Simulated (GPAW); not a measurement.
### InS (Pnnm): one start, several treatments of the self-energy

Symmetry: Pnnm, No. 58, orthorhombic system. The conventional cell has a = 4.443 Å, b = 10.642 Å, c = 3.940 Å, α = 90.00°, β = 90.00°, γ = 90.00°. Nearest to In lie 3 S at 2.56 to 2.58 Å and 1 In at 2.80 Å. Nearest to S lie 3 In at 2.56 to 2.58 Å. Farther neighbours and most contacts between anions are not listed.

* method: DFT, LDA, plane waves, PAW (and 3 further levels or steps)
* program: GPAW 26.7.0
* settings of one run: cutoff 450 eV, GPAW PAW setups 1.2.1 data release, 4×2×4 k-mesh, nbands 433
* cost: 6 runs, 32 min in all on 8 MPI ranks of Intel Xeon Platinum 8259CL at 2.50GHz (Skylake/Cascade Lake), shared host (the runs of this entry)
* notes: The database entry behind the starting cell differs from later determinations by our own check (old, unrefined inner coordinates). The cell and positions come from the Crystallography Open Database and are kept as given unless a step says otherwise. Limits: no spin-orbit coupling. Bands and cutoff are finite, so the gap is not at the basis limit. The miss can reach some tenths of an eV and take either sign; the mesh is an error of its own. The program warns of a poor linear fit in the extrapolation of some level, so the extrapolated values are rough. The 4×2×4 mesh is coarse for this cell, which bears on the long-range parts of exchange and screening.
* G0W0, Godby-Needs plasmon pole: 1.806 eV
* one-shot HSE06: 1.820 eV
* G0W0, extrapolated in the cutoff: 1.779 eV
* one-shot Hartree-Fock: 6.157 eV
* G0W0, full frequency, Hilbert transform: 1.797 eV
* known limits: not at the basis limit; no spin-orbit coupling; coarse k mesh

One-shot HSE06: +0.013 eV against G0W0, Godby-Needs plasmon pole. G0W0, extrapolated in the cutoff: −0.028 eV against G0W0, Godby-Needs plasmon pole, at other bands or cutoff, so not like for like.

[Runs of the session that timed out or met a known fault of the program may be left out.]

[Hosts, paths, dates, database ids (printed as entryN), source tags and the programs' standing remarks are cut or masked in the printed files.]
